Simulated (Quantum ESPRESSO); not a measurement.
# Band extrema and thermoelectric coefficients of TiO2 (Rutile)

How do electrons and holes move in TiO2 (Rutile)? Find the band edges, their curvature and the transport coefficients against doping.

Method: DFT PBEsol, scalar-relativistic, plane waves, PseudoDojo norm-conserving pseudopotentials, in Quantum ESPRESSO 7.5.

**What experiment says.**

“Shallow Valence Band of Rutile GeO2 and P-type Doping” (2020, arxiv:2011.08928) quotes from earlier work for TiO2, rutile (literature value, 1.6 K): band gap (direct gap, E perpendicular to c) 3.03 eV [Literature value quoted in a comparison table; low-temperature optical edge, probably …].

## (1) The structure

Symmetry: P4_2/mnm, No. 136, tetragonal system. Conventional cell: a = 4.592 Å, b = 4.592 Å, c = 2.957 Å, α = 90.00°, β = 90.00°, γ = 90.00°. Nearest to Ti lie 6 O at 1.95 to 1.98 Å. O has 3 Ti at 1.95 to 1.98 Å nearest. Farther neighbours and most contacts between anions are not listed.

As a file:

```cif
data_structure
_symmetry_space_group_name_H-M 'P4_2/mnm'
_symmetry_Int_Tables_number 136
_cell_length_a 4.5922
_cell_length_b 4.5922
_cell_length_c 2.9574
_cell_angle_alpha 90.000
_cell_angle_beta 90.000
_cell_angle_gamma 90.000
_cell_volume 62.37
loop_
_atom_site_label
_atom_site_type_symbol
_atom_site_symmetry_multiplicity
_atom_site_Wyckoff_symbol
_atom_site_fract_x
_atom_site_fract_y
_atom_site_fract_z
_atom_site_occupancy
Ti1 Ti 2 a 0.00000 0.00000 0.00000 1
O1 O 4 f 0.30496 0.30496 0.00000 1
```

## (2) A first look on a coarse mesh

A cheap first run: it tells metal from semiconductor and sets the mesh and the occupations of what follows.

Contents of probe.in:

```
 &control
    calculation='scf',
    prefix='x',
    outdir='./tmp',
    pseudo_dir='./pseudo',
    tprnfor=.true.,
    tstress=.true.,
    verbosity='high',
 /
 &system
    ibrav=0,
    nat=6,
    ntyp=2,
    ecutwfc=84.0,
    occupations='smearing',
    smearing='gaussian',
    degauss=0.01,
 /
 &electrons
    conv_thr=1.0d-07,
    mixing_beta=0.7,
    electron_maxstep=100,
 /
ATOMIC_SPECIES
 Ti     47.8670  Ti.upf
 O      15.9990  O.upf
CELL_PARAMETERS angstrom
     4.592200000    0.000000000    0.000000000
     0.000000000    4.592200000    0.000000000
     0.000000000    0.000000000    2.957400000
ATOMIC_POSITIONS crystal
 Ti     0.000000000   0.000000000   0.000000000
 Ti     0.500000000   0.500000000   0.500000000
 O      0.304960000   0.304960000   0.000000000
 O      0.195040000   0.804960000   0.500000000
 O      0.695040000   0.695040000   0.000000000
 O      0.804960000   0.195040000   0.500000000
K_POINTS automatic
 4 4 6 0 0 0
```

Command:

```sh
$ OMP_NUM_THREADS=1 mpirun -n 4 pw.x -nk 4 -in probe.in > probe.out
```

The program printed:

```text
Program PWSCF v.7.5

     This program is part of the open-source Quantum ESPRESSO suite
     for quantum simulation of materials; please cite
         "P. Giannozzi et al., J. Phys.:Condens. Matter 21 395502 (2009);
         "P. Giannozzi et al., J. Phys.:Condens. Matter 29 465901 (2017);
         "P. Giannozzi et al., J. Chem. Phys. 152 154105 (2020);
     in publications or presentations arising from this work. More details at

     Message from routine setup:
     using ibrav=0 with symmetry is DISCOURAGED, use correct ibrav instead

     G-vector sticks info
     --------------------
     sticks:   dense  smooth     PW     G-vecs:    dense   smooth      PW
     Sum        2017    2017    593                43841    43841    6993

     Using Slab Decomposition

     bravais-lattice index     =            0
     lattice parameter (alat)  =       8.6780  a.u.
     unit-cell volume          =     420.8703 (a.u.)^3
     number of atoms/cell      =            6
     number of atomic types    =            2
     number of electrons       =        48.00
     number of Kohn-Sham states=           29
     kinetic-energy cutoff     =      84.0000  Ry
     charge density cutoff     =     336.0000  Ry
     scf convergence threshold =      1.0E-07
     mixing beta               =       0.7000
     number of iterations used =            8  plain     mixing
     Exchange-correlation= PBESOL
                           (   1   4  10   8   0   0   0)

     celldm(1)=   8.678000  celldm(2)=   0.000000  celldm(3)=   0.000000
     celldm(4)=   0.000000  celldm(5)=   0.000000  celldm(6)=   0.000000

     crystal axes: (cart. coord. in units of alat)
               a(1) = (   1.000000   0.000000   0.000000 )
               a(2) = (   0.000000   1.000000   0.000000 )
               a(3) = (   0.000000   0.000000   0.644005 )

     reciprocal axes: (cart. coord. in units 2 pi/alat)
               b(1) = (  1.000000  0.000000  0.000000 )
               b(2) = (  0.000000  1.000000  0.000000 )
               b(3) = (  0.000000  0.000000  1.552783 )

     PseudoPot. # 1 for Ti read from file:
     ./pseudo/Ti.upf
     Pseudo is Norm-conserving + core correction, Zval = 12.0
     Using radial grid of 1586 points,  6 beta functions with:
                l(1) =   0
                l(2) =   0
                l(3) =   1
                l(4) =   1
                l(5) =   2
                l(6) =   2

     PseudoPot. # 2 for O  read from file:
     ./pseudo/O.upf
     Pseudo is Norm-conserving + core correction, Zval =  6.0
     Using radial grid of  936 points,  5 beta functions with:
                l(1) =   0
                l(2) =   0
                l(3) =   1
                l(4) =   1
                l(5) =   2

     atomic species   valence    mass     pseudopotential
     Ti               12.00    47.86700     Ti( 1.00)
     O                 6.00    15.99900     O ( 1.00)

     16 Sym. Ops., with inversion, found ( 8 have fractional translation)

                                    s                        frac. trans.

      isym =  1     identity

 cryst.   s( 1) = (     1          0          0      )
                  (     0          1          0      )
                  (     0          0          1      )

 cart.    s( 1) = (  1.0000000  0.0000000  0.0000000 )
                  (  0.0000000  1.0000000  0.0000000 )
                  (  0.0000000  0.0000000  1.0000000 )

      isym =  2     180 deg rotation - cart. axis [0,0,1]

 cryst.   s( 2) = (    -1          0          0      )
                  (     0         -1          0      )
                  (     0          0          1      )

 cart.    s( 2) = ( -1.0000000  0.0000000  0.0000000 )
                  (  0.0000000 -1.0000000  0.0000000 )
                  (  0.0000000  0.0000000  1.0000000 )

      isym =  3     180 deg rotation - cart. axis [0,1,0]

 cryst.   s( 3) = (    -1          0          0      )    f =(  0.5000000 )
                  (     0          1          0      )       ( -0.5000000 )
                  (     0          0         -1      )       (  0.5000000 )

 cart.    s( 3) = ( -1.0000000  0.0000000  0.0000000 )    f =(  0.5000000 )
                  (  0.0000000  1.0000000  0.0000000 )       ( -0.5000000 )
                  (  0.0000000  0.0000000 -1.0000000 )       (  0.3220025 )

      isym =  4     180 deg rotation - cart. axis [1,0,0]

 cryst.   s( 4) = (     1          0          0      )    f =( -0.5000000 )
                  (     0         -1          0      )       (  0.5000000 )
                  (     0          0         -1      )       (  0.5000000 )

 cart.    s( 4) = (  1.0000000  0.0000000  0.0000000 )    f =( -0.5000000 )
                  (  0.0000000 -1.0000000  0.0000000 )       (  0.5000000 )
                  (  0.0000000  0.0000000 -1.0000000 )       (  0.3220025 )

      isym =  5     180 deg rotation - cart. axis [1,1,0]

 cryst.   s( 5) = (     0          1          0      )
                  (     1          0          0      )
                  (     0          0         -1      )

 cart.    s( 5) = (  0.0000000  1.0000000  0.0000000 )
                  (  1.0000000  0.0000000  0.0000000 )
                  (  0.0000000  0.0000000 -1.0000000 )

      isym =  6     180 deg rotation - cart. axis [1,-1,0]

 cryst.   s( 6) = (     0         -1          0      )
                  (    -1          0          0      )
                  (     0          0         -1      )

 cart.    s( 6) = (  0.0000000 -1.0000000  0.0000000 )
                  ( -1.0000000  0.0000000  0.0000000 )
                  (  0.0000000  0.0000000 -1.0000000 )

      isym =  7      90 deg rotation - cart. axis [0,0,-1]

 cryst.   s( 7) = (     0         -1          0      )    f =( -0.5000000 )
                  (     1          0          0      )       (  0.5000000 )
                  (     0          0          1      )       ( -0.5000000 )

 cart.    s( 7) = (  0.0000000  1.0000000  0.0000000 )    f =( -0.5000000 )
                  ( -1.0000000  0.0000000  0.0000000 )       (  0.5000000 )
                  (  0.0000000  0.0000000  1.0000000 )       ( -0.3220025 )

      isym =  8      90 deg rotation - cart. axis [0,0,1]

 cryst.   s( 8) = (     0          1          0      )    f =(  0.5000000 )
                  (    -1          0          0      )       ( -0.5000000 )
                  (     0          0          1      )       ( -0.5000000 )

 cart.    s( 8) = (  0.0000000 -1.0000000  0.0000000 )    f =(  0.5000000 )
                  (  1.0000000  0.0000000  0.0000000 )       ( -0.5000000 )
[...]
occupation numbers
[...]
k = 0.2500 0.2500 0.5176 (  5466 PWs)   bands (ev):

[...]
occupation numbers
[...]
k = 0.2500 0.2500-0.7764 (  5486 PWs)   bands (ev):

[...]
occupation numbers
[...]
k = 0.2500-0.5000 0.0000 (  5482 PWs)   bands (ev):

[...]
occupation numbers
[...]
k = 0.2500-0.5000 0.2588 (  5478 PWs)   bands (ev):

[...]
occupation numbers
[...]
k = 0.2500-0.5000 0.5176 (  5472 PWs)   bands (ev):

[...]
occupation numbers
[...]
k = 0.2500-0.5000-0.7764 (  5464 PWs)   bands (ev):

[...]
occupation numbers
[...]
k =-0.5000-0.5000 0.0000 (  5444 PWs)   bands (ev):

[...]
10.9686  10.9686  11.5938  11.5938  12.9276

     occupation numbers
[...]
0.0000   0.0000   0.0000   0.0000   0.0000

          k =-0.5000-0.5000 0.2588 (  5464 PWs)   bands (ev):

[...]
11.4239  11.4239  11.7733  11.7733  12.6502

     occupation numbers
[...]
0.0000   0.0000   0.0000   0.0000   0.0000

          k =-0.5000-0.5000 0.5176 (  5468 PWs)   bands (ev):

[...]
12.0241  12.0348  12.0348  12.1204  12.1204

     occupation numbers
[...]
1.0000   1.0000   1.0000   1.0000   1.0000   1.0000   1.0000   1.0000
     1.0000   1.0000   1.0000   1.0000   1.0000   1.0000   1.0000   1.0000
     0.0000   0.0000   0.0000   0.0000   0.0000

          k =-0.5000-0.5000-0.7764 (  5472 PWs)   bands (ev):

   -47.5088 -47.5088 -24.2468 -24.2468 -23.8624 -23.8624 -23.8444 -23.8444
    -7.7217  -7.7217  -7.4249  -7.4249   4.2523   4.2523   4.4203   4.4203
     5.4907   5.4907   6.3076   6.3076   7.7549   7.7549   8.3648   8.3648
    11.6568  11.6568  12.2895  12.2895  12.2941

     occupation numbers
     1.0000   1.0000   1.0000   1.0000   1.0000   1.0000   1.0000   1.0000
     1.0000   1.0000   1.0000   1.0000   1.0000   1.0000   1.0000   1.0000
     1.0000   1.0000   1.0000   1.0000   1.0000   1.0000   1.0000   1.0000
     0.0000   0.0000   0.0000   0.0000   0.0000

     the Fermi energy is     9.9201 ev

!    total energy              =    -369.80947804 Ry
     estimated scf accuracy    <          4.6E-09 Ry
     smearing contrib. (-TS)   =      -0.00000000 Ry
     internal energy E=F+TS    =    -369.80947804 Ry

     The total energy is F=E-TS. E is the sum of the following terms:
     one-electron contribution =    -122.90194596 Ry
     hartree contribution      =      84.92689623 Ry
     xc contribution           =     -67.45283511 Ry
     ewald contribution        =    -264.38159320 Ry

     convergence has been achieved in  14 iterations

     Forces acting on atoms (cartesian axes, Ry/au):

     atom    1 type  1   force =     0.00000000    0.00000000   -0.00000000
     atom    2 type  1   force =     0.00000000    0.00000000    0.00000000
     atom    3 type  2   force =    -0.00042770   -0.00042770    0.00000000
     atom    4 type  2   force =     0.00042770   -0.00042770    0.00000000
     atom    5 type  2   force =     0.00042770    0.00042770    0.00000000
     atom    6 type  2   force =    -0.00042770    0.00042770   -0.00000000
     The non-local contrib.  to forces
     atom    1 type  1   force =     0.00000000    0.00000000    0.00000000
     atom    2 type  1   force =     0.00000000    0.00000000   -0.00000000
     atom    3 type  2   force =     0.12515367    0.12515367    0.00000000
     atom    4 type  2   force =    -0.12515367    0.12515367    0.00000000
     atom    5 type  2   force =    -0.12515367   -0.12515367    0.00000000
     atom    6 type  2   force =     0.12515367   -0.12515367    0.00000000
     The ionic contribution  to forces
     atom    1 type  1   force =     0.00000000   -0.00000000    0.00000000
     atom    2 type  1   force =     0.00000000   -0.00000000    0.00000000
     atom    3 type  2   force =    -1.87257679   -1.87257679    0.00000000
     atom    4 type  2   force =     1.87257679   -1.87257679   -0.00000000
[...]
The local contribution  to forces
[...]
The core correction contribution to forces
[...]
The Hubbard contrib.    to forces
[...]
atom    5 type  2   force =     0.00000000    0.00000000    0.00000000
     atom    6 type  2   force =     0.00000000    0.00000000    0.00000000
     The SCF correction term to forces
     atom    1 type  1   force =     0.00000000   -0.00000000    0.00000000
     atom    2 type  1   force =    -0.00000000    0.00000000    0.00000000
     atom    3 type  2   force =    -0.00001033   -0.00001033   -0.00000000
     atom    4 type  2   force =     0.00001033   -0.00001033    0.00000000
     atom    5 type  2   force =     0.00001033    0.00001033    0.00000000
     atom    6 type  2   force =    -0.00001033    0.00001033   -0.00000000

     Total force =     0.001210     Total SCF correction =     0.000029

     Computing stress (Cartesian axis) and pressure

          total   stress  (Ry/bohr**3)                   (kbar)     P=      -22.68
  -0.00011030   0.00000000   0.00000000          -16.23        0.00        0.00
   0.00000000  -0.00011030   0.00000000            0.00      -16.23        0.00
   0.00000000   0.00000000  -0.00024190            0.00        0.00      -35.58

     kinetic stress (kbar)  41928.02      0.00      0.00
                                0.00  41928.02      0.00
                                0.00      0.00  41649.81

     local   stress (kbar)  -2188.58      0.00      0.00
                                0.00  -2188.58     -0.00
                                0.00     -0.00 -24947.94

     nonloc. stress (kbar)  -4102.47      0.00      0.00
                                0.00  -4102.47      0.00
                                0.00      0.00  -4141.47

     hartree stress (kbar)   7124.86     -0.00      0.00
                               -0.00   7124.86      0.00
                                0.00      0.00  15434.43

     exc-cor stress (kbar)  -3047.62      0.00      0.00
                                0.00  -3047.62      0.00
                                0.00      0.00  -3037.07

     corecor stress (kbar)  -4015.36     -0.00     -0.00
                               -0.00  -4015.36      0.00
                               -0.00      0.00  -4015.27

     ewald   stress (kbar) -35715.08     -0.00      0.00
                               -0.00 -35715.08      0.00
                                0.00      0.00 -20978.06

     hubbard stress (kbar)      0.00      0.00      0.00
                                0.00      0.00      0.00
                                0.00      0.00      0.00

     DFT-D   stress (kbar)      0.00      0.00      0.00
[...]
XDM     stress (kbar)      0.00      0.00      0.00
[...]
dft-nl  stress (kbar)      0.00      0.00      0.00
                                0.00      0.00      0.00
                                0.00      0.00      0.00

     TS-vdW  stress (kbar)      0.00      0.00      0.00
                                0.00      0.00      0.00
                                0.00      0.00      0.00

     MDB     stress (kbar)      0.00      0.00      0.00
                                0.00      0.00      0.00
                                0.00      0.00      0.00

     3D-RISM stress (kbar)      0.00      0.00      0.00
                                0.00      0.00      0.00
                                0.00      0.00      0.00

     Writing all to output data dir ./tmp/x.save/ :
     XML data file, charge density, pseudopotentials, collected wavefunctions

   JOB DONE.
```

The job ended after 23 s (4 MPI ranks of Arm Neoverse V2, shared host; peak memory 0.1 GiB).

A gap read on the k-mesh alone can miss the band edges.

This step gave:

```yaml
free_energy: -5031.5143 eV
energy_per_atom: -838.5857 eV
volume_per_atom: 10.39 Å³
pressure: -2.268 GPa
gap_on_the_ground_state_mesh: 1.881 eV
```

The cell starts stretched (-2.3 GPa), and the mesh shows a gap of 1.88 eV.

[end of part 1 of 5]

[Launcher and loader lines and one remark on files are left out of these logs.]

[Logs are printed without paths, hosts, clocks, repeated set-up lines and the standing remarks that a program may print on its own settings, such as how far it seeks lower states.]

[Hosts, paths, dates, database ids (printed as entryN), source tags and the programs' standing remarks are cut or masked in the printed files.]
